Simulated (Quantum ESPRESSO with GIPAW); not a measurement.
# CaZnSi2O6 (Petedunnite): NMR parameters from first principles, part 2 of 2

Wanted: NMR shieldings for each site of CaZnSi2O6 (Petedunnite).

Quantum ESPRESSO with GIPAW; PBEsol.

So far. Step 2 (Self-consistent run): It converged in 42 cycles to an estimated accuracy of 7e-11 Ry, on 14 irreducible k-points.

### 3. Magnetic response

Level of this step: DFT, PBEsol, plane-wave PAW (pslibrary 1.0.0 recipes), scalar-relativistic, GIPAW shieldings (Quantum ESPRESSO with GIPAW).

The job finds the current that a weak uniform field induces (applied as a long wave, q_gipaw) and the field that this current makes at each nucleus. On atoms with p or d valence electrons much of the paramagnetic part arises close to the nucleus, where the PAW partial waves rebuild the true states. pawproj makes the reconstruction use the PAW data sets' own projectors.

nmr.in

```
&inputgipaw
  job = 'nmr'
  prefix = 'x'
  tmp_dir = './tmp/'
  restart_mode = 'from_scratch'
  verbosity = 'low'
  q_gipaw = 0.01
  spline_ps = .true.
  conv_threshold = 1.0d-11
  use_nmr_macroscopic_shape = .false.
  pawproj(1) = .true.
  pawproj(2) = .true.
  pawproj(3) = .true.
  pawproj(4) = .true.
/
```

Command:

```bash
$ mpirun -np 4 gipaw.x -in nmr.in > nmr.out
```

Log:

```text
[banner, memory and clock lines left out]
[a note of our patched build left out]

     Parallelizing q-star over 1 images

     IMPORTANT: XC functional enforced from input :
     Exchange-correlation= PBESOL
                           (   1   4  10   8   0   0   0)
     Any further DFT definition will be discarded
     Please, verify this is what you really want

     Check: negative core charge=   -0.000003
[...]
projs nearly linearly dependent: l=0  n1,n2= 1, 2  s=  0.99168239
[...]
alpha_pv=     75.5560 eV

     spline_ps is .false., expect some extrapolation errors

     q-space interpolation up to    66.00 Rydberg

     GIPAW job: nmr
     NMR macroscopic correction: no
[...]
Computing the magnetic susceptibility     isolve=0    ethr=  0.1000E-10
     Starting from scratch
     k-point #    1 of    14      pool #  1    cpu time:       2.1
[...]
End of magnetic susceptibility calculation

     f-sum rule (1st term):
          -114.8391          0.0000          0.0068
             0.0000       -114.8179          0.0000
             0.0065          0.0000       -114.8248

     f-sum rule (2nd term):
            -2.6348         -0.0000         -0.0059
            -0.0000         -2.6556          0.0000
            -0.0057          0.0000         -2.6511

     f-sum rule (should be  -117.4682):
          -117.4739          0.0000          0.0009
             0.0000       -117.4735          0.0000
             0.0008          0.0000       -117.4759

[... susceptibilities left out ...]
     Contributions to the NMR chemical shifts: -------------------------------

     Macroscopic shape contribution in ppm:                    0.00
             0.0000          0.0000          0.0000
             0.0000          0.0000          0.0000
             0.0000          0.0000          0.0000

     Core contribution in ppm:

     Atom  1  Zn  pos: (  0.682623 -0.547953  0.189906)  core sigma:        2274.59
     Atom  2  Zn  pos: (  0.573477  0.547953  0.569717)  core sigma:        2274.59
     Atom  3  Ca  pos: (  0.682623  0.272331  0.189906)  core sigma:        1264.01
     Atom  4  Ca  pos: (  0.573477 -0.272331  0.569717)  core sigma:        1264.01
     Atom  5  Si  pos: (  0.372599 -0.126000  0.174123)  core sigma:         836.91
     Atom  6  Si  pos: (  0.992647 -0.126000  0.205688)  core sigma:         836.91
     Atom  7  Si  pos: (  0.883501  0.126000  0.585500)  core sigma:         836.91
     Atom  8  Si  pos: (  0.263453  0.126000  0.553935)  core sigma:         836.91
     Atom  9  O   pos: (  0.301088 -0.025895  0.755126)  core sigma:         270.50
     Atom 10  O   pos: (  0.845866 -0.025895  0.384308)  core sigma:         270.50
     Atom 11  O   pos: (  0.955011  0.025895  0.004497)  core sigma:         270.50
     Atom 12  O   pos: (  0.410234  0.025895  0.375315)  core sigma:         270.50
     Atom 13  O   pos: (  0.461029 -0.338094  0.246270)  core sigma:         270.50
     Atom 14  O   pos: (  0.904216 -0.338094  0.133542)  core sigma:         270.50
     Atom 15  O   pos: (  0.795070  0.338094  0.513353)  core sigma:         270.50
     Atom 16  O   pos: (  0.351883  0.338094  0.626081)  core sigma:         270.50
     Atom 17  O   pos: (  0.138364 -0.120693  0.109056)  core sigma:         270.50
     Atom 18  O   pos: (  1.226882 -0.120693  0.270755)  core sigma:         270.50
     Atom 19  O   pos: (  1.117736  0.120693  0.650567)  core sigma:         270.50
     Atom 20  O   pos: (  0.029218  0.120693  0.488868)  core sigma:         270.50

     Bare contribution in ppm:

     Atom  1  Zn  pos: (  0.682623 -0.547953  0.189906)  bare sigma:          35.79
[...]
Atom  2  Zn  pos: (  0.573477  0.547953  0.569717)  bare sigma:          35.79
[...]
Atom  3  Ca  pos: (  0.682623  0.272331  0.189906)  bare sigma:          94.05
[...]
Atom  4  Ca  pos: (  0.573477 -0.272331  0.569717)  bare sigma:          94.05
[...]
Atom  5  Si  pos: (  0.372599 -0.126000  0.174123)  bare sigma:         -30.27
[...]
Atom  6  Si  pos: (  0.992647 -0.126000  0.205688)  bare sigma:         -30.27
[...]
Atom  7  Si  pos: (  0.883501  0.126000  0.585500)  bare sigma:         -30.27
[...]
Atom  8  Si  pos: (  0.263453  0.126000  0.553935)  bare sigma:         -30.27
[...]
Atom  9  O   pos: (  0.301088 -0.025895  0.755126)  bare sigma:          44.73
[...]
Atom 10  O   pos: (  0.845866 -0.025895  0.384308)  bare sigma:          44.73
[...]
Atom 11  O   pos: (  0.955011  0.025895  0.004497)  bare sigma:          44.73
[...]
Atom 12  O   pos: (  0.410234  0.025895  0.375315)  bare sigma:          44.73
[...]
Atom 13  O   pos: (  0.461029 -0.338094  0.246270)  bare sigma:          34.16
[...]
Atom 14  O   pos: (  0.904216 -0.338094  0.133542)  bare sigma:          34.16
[...]
Atom 15  O   pos: (  0.795070  0.338094  0.513353)  bare sigma:          34.16
[...]
Atom 17  O   pos: (  0.138364 -0.120693  0.109056)  para_oo sigma:          -1.37
[...]
Atom 18  O   pos: (  1.226882 -0.120693  0.270755)  para_oo sigma:          -1.37
[...]
Atom 19  O   pos: (  1.117736  0.120693  0.650567)  para_oo sigma:          -1.37
[...]
Atom 20  O   pos: (  0.029218  0.120693  0.488868)  para_oo sigma:          -1.37
[...]
Paramagnetic US L_R Q_R contribution in ppm:

     Atom  1  Zn  pos: (  0.682623 -0.547953  0.189906)  para_lq sigma:       -1726.48
[...]
Atom  2  Zn  pos: (  0.573477  0.547953  0.569717)  para_lq sigma:       -1726.48
[...]
Atom  3  Ca  pos: (  0.682623  0.272331  0.189906)  para_lq sigma:         268.32
[...]
Atom  4  Ca  pos: (  0.573477 -0.272331  0.569717)  para_lq sigma:         268.32
[...]
Atom  5  Si  pos: (  0.372599 -0.126000  0.174123)  para_lq sigma:           1.96
[...]
Atom  6  Si  pos: (  0.992647 -0.126000  0.205688)  para_lq sigma:           1.96
[...]
Atom  7  Si  pos: (  0.883501  0.126000  0.585500)  para_lq sigma:           1.96
[...]
Atom  8  Si  pos: (  0.263453  0.126000  0.553935)  para_lq sigma:           1.96
[...]
Atom  9  O   pos: (  0.301088 -0.025895  0.755126)  para_lq sigma:        -205.00
[...]
Atom 10  O   pos: (  0.845866 -0.025895  0.384308)  para_lq sigma:        -205.00
[...]
Atom 11  O   pos: (  0.955011  0.025895  0.004497)  para_lq sigma:        -205.00
[...]
Atom 12  O   pos: (  0.410234  0.025895  0.375315)  para_lq sigma:        -205.00
[...]
Atom 13  O   pos: (  0.461029 -0.338094  0.246270)  para_lq sigma:        -211.96
[...]
Atom 14  O   pos: (  0.904216 -0.338094  0.133542)  para_lq sigma:        -211.96
[...]
Atom 15  O   pos: (  0.795070  0.338094  0.513353)  para_lq sigma:        -211.96
[...]
Atom 16  O   pos: (  0.351883  0.338094  0.626081)  para_lq sigma:        -211.96
[...]
Atom 17  O   pos: (  0.138364 -0.120693  0.109056)  para_lq sigma:        -211.64
[...]
Atom 18  O   pos: (  1.226882 -0.120693  0.270755)  para_lq sigma:        -211.64
[...]
Atom 19  O   pos: (  1.117736  0.120693  0.650567)  para_lq sigma:        -211.64
[...]
Atom 20  O   pos: (  0.029218  0.120693  0.488868)  para_lq sigma:        -211.64
[...]
Total NMR chemical shifts in ppm: ---------------------------------------
     (adopting the Simpson convention for anisotropy and asymmetry)-----------

     Atom  1  Zn  pos: (  0.682623 -0.547953  0.189906)  Total sigma:        1618.82
          1595.5496          0.0000         19.0275
             0.0000       1603.1231          0.0000
            26.5504         -0.0000       1657.7974

     Zn      1    anisotropy:     69.64    eta:    0.3236
[...]
Atom  2  Zn  pos: (  0.573477  0.547953  0.569717)  Total sigma:        1618.82
[... its tensor is left out ...]
     Atom  3  Ca  pos: (  0.682623  0.272331  0.189906)  Total sigma:        1072.88
          1058.7845         -0.0000         25.2339
            -0.0000       1057.5125         -0.0000
            24.3552         -0.0000       1102.3291

     Ca      3    anisotropy:     61.02    eta:    0.2447
[...]
Atom  4  Ca  pos: (  0.573477 -0.272331  0.569717)  Total sigma:        1072.88
[... its tensor is left out ...]
     Atom  5  Si  pos: (  0.372599 -0.126000  0.174123)  Total sigma:         401.38
           427.2787        -33.6483         22.4637
           -22.0476        415.7096        -31.9873
            22.0894        -21.8413        361.1619

     Si      5    anisotropy:     90.47    eta:    0.7524
[...]
Atom  6  Si  pos: (  0.992647 -0.126000  0.205688)  Total sigma:         401.38
[... its tensor is left out ...]
     Atom  7  Si  pos: (  0.883501  0.126000  0.585500)  Total sigma:         401.38
[... its tensor is left out ...]
     Atom  8  Si  pos: (  0.263453  0.126000  0.553935)  Total sigma:         401.38
[... its tensor is left out ...]
     Atom  9  O   pos: (  0.301088 -0.025895  0.755126)  Total sigma:         165.90
           162.7780         10.1906        -18.9545
             7.7295        167.4649        -19.7605
           -11.2977        -18.1091        167.4628

     O       9    anisotropy:     44.25    eta:    0.3197
[...]
Atom 10  O   pos: (  0.845866 -0.025895  0.384308)  Total sigma:         165.90
[... its tensor is left out ...]
     Atom 11  O   pos: (  0.955011  0.025895  0.004497)  Total sigma:         165.90
[... its tensor is left out ...]
     Atom 12  O   pos: (  0.410234  0.025895  0.375315)  Total sigma:         165.90
[... its tensor is left out ...]
     Atom 13  O   pos: (  0.461029 -0.338094  0.246270)  Total sigma:         130.49
           124.9255         -0.9204          4.8243
            -1.4062        115.4401          6.1109
             8.0137          8.8665        151.1175

     O      13    anisotropy:     35.11    eta:    0.4619
[...]
Atom 14  O   pos: (  0.904216 -0.338094  0.133542)  Total sigma:         130.49
[... its tensor is left out ...]
     Atom 15  O   pos: (  0.795070  0.338094  0.513353)  Total sigma:         130.49
[... its tensor is left out ...]
     Atom 16  O   pos: (  0.351883  0.338094  0.626081)  Total sigma:         130.49
[... its tensor is left out ...]
     Atom 17  O   pos: (  0.138364 -0.120693  0.109056)  Total sigma:         152.35
           170.5661          1.6789          3.0183
             3.5099        152.8204          0.5149
            -6.2036          4.5263        133.6757

     O      17    anisotropy:    -28.66    eta:    0.9498
[...]
Atom 18  O   pos: (  1.226882 -0.120693  0.270755)  Total sigma:         152.35
[... its tensor is left out ...]
     Atom 19  O   pos: (  1.117736  0.120693  0.650567)  Total sigma:         152.35
[... its tensor is left out ...]
     Atom 20  O   pos: (  0.029218  0.120693  0.488868)  Total sigma:         152.35
[... its tensor is left out ...]
```

Wall time 45 min (4 MPI ranks of Arm Neoverse V2, shared host); peak memory 0.88 GiB; 3 h of CPU time.

The f-sum rule is met to 0.0077 of 117.5 (0.007 %). Converged shieldings require that this miss be small, but a small miss does not prove them.

From the symmetric part of each tensor, with principal values σ11 ≤ σ22 ≤ σ33: σ_iso is their mean, the span is σ33 − σ11 and the skew 3(σ_iso − σ22)/span. (gipaw.x prints an anisotropy in another convention.)

```
site  atom no.  atoms in cell  σ_iso (ppm)  span (ppm)   skew
  Zn         1              2         1619          77   0.61
  Ca         3              2         1073          66   0.70
  Si         5              4        401.4       113.2   0.20
O(1)         9              4        165.9        49.0   0.61
O(2)        13              4        130.5        40.5   0.47
O(3)        17              4        152.4        37.7  -0.04
```

The macroscopic shape term is switched off. For a spherical sample the valence susceptibility of this run would add about 10 ppm to every site, a rough estimate, since the susceptibility converges slowly and lacks part of the PAW terms. Differences within the crystal don't depend on it, but shieldings of different compounds can't be compared to better than a few ppm without it.

In this run the largest span is that of Si (site symmetry 1), with principal values 348.5, 393.9 and 461.7 ppm.

17O, 43Ca and 67Zn also have a quadrupolar coupling here. It is not given: on PAW files the efg job of this gipaw.x leaves out the augmentation charge of neighbouring atoms and can miss by tens of per cent.

### 4. NMR parameters by site

Spectra are read against a reference compound, and shifts rise as shieldings fall. A slope other than one corrects for the functional's tendency to overstate or understate differences of shielding.

Shifts follow from reference lines fitted to measured solids with this functional and these files. 29Si: δ = (321.8 − σ) / 0.962, zero at TMS, fitted to 5 measured values, from Li2Si2O5, LiAlSi2O6 and SiO2, with a scatter of 0.81 ppm r.m.s., on σ without the shape term. Kinds of site that fitted badly were split off after the misses were seen, so the scatter is that of the points kept.

Covalently bonded atoms count as neighbours within 1.18 times the sum of their radii. Otherwise a cation's neighbours lie within 1.2 times its shortest bond (1.3 for large cations, each anion's radius taken off where they differ), and an anion's are the cations that count it.

```
site  atom no.  atoms in cell                          surroundings     bonds (Å)  δ_iso (ppm)
  Zn         1              2                                  ZnO6  2.06 to 2.16            -
  Ca         3              2                                  CaO8  2.32 to 2.73            -
  Si         5              4                              SiO4, Q2  1.60 to 1.69        -82.7
O(1)         9              4  bridging Si-O-Si, 135°; 4 neighbours  1.67 to 2.73            -
O(2)        13              4      non-bridging on Si; 3 neighbours  1.60 to 2.32            -
O(3)        17              4      non-bridging on Si; 4 neighbours  1.62 to 2.34            -
```

By surroundings the O shieldings are non-bridging on Si: 130.5 to 152.4; bridging Si-O-Si: 165.9 ppm.

Simulated spectrum: 29Si MAS at 20 kHz, 23.5 T (198.9 MHz), lines broadened by 0.8 ppm; rigid lattice, with dipolar and J couplings left out. Lines over 1.5 % of the strongest (ppm: area): 17.8: 0.03, -82.7: 1.00, -183.2: 0.03. Spinning sidebands lie 100.5 ppm apart.

### 5. Summary of results

| Quantity | Value |
| --- | --- |
| 29Si shift | -82.7 ppm |
| 17O shielding without shape term | 130.5, 152.4, 165.9 ppm |
| 43Ca shielding without shape term | 1073 ppm |
| 67Zn shielding without shape term | 1619 ppm |

What this shows: 29Si has one site (SiO4, Q2), with isotropic shift -82.7 ppm. No sound run at another cutoff or mesh is at hand, so convergence rests on the f-sum rule and on experience with these files. Semilocal functionals place the empty 3d states of Ca too low, which is known to deshield neighbouring O too much. This build of gipaw.x prints that it is not audited and that its numbers are no references by themselves. It also reports spline_ps as false although the input sets it; why was not traced.

[Banner, clock, file and message-heading lines were taken out of the pw.x and gipaw.x logs.]

[Logs are printed without paths, hosts, clocks, repeated set-up lines and the standing remarks that a program may print on its own settings, such as how far it seeks lower states.]

[Hosts, paths, dates, database ids (printed as entryN), source tags and the programs' standing remarks are cut or masked in the printed files.]

[Where no reference line passes its bar on scatter, no shift is given, so a measured shift of this compound may stand uncompared.]

[This study's Quantum ESPRESSO runs used a patched development version (8.0dev).]
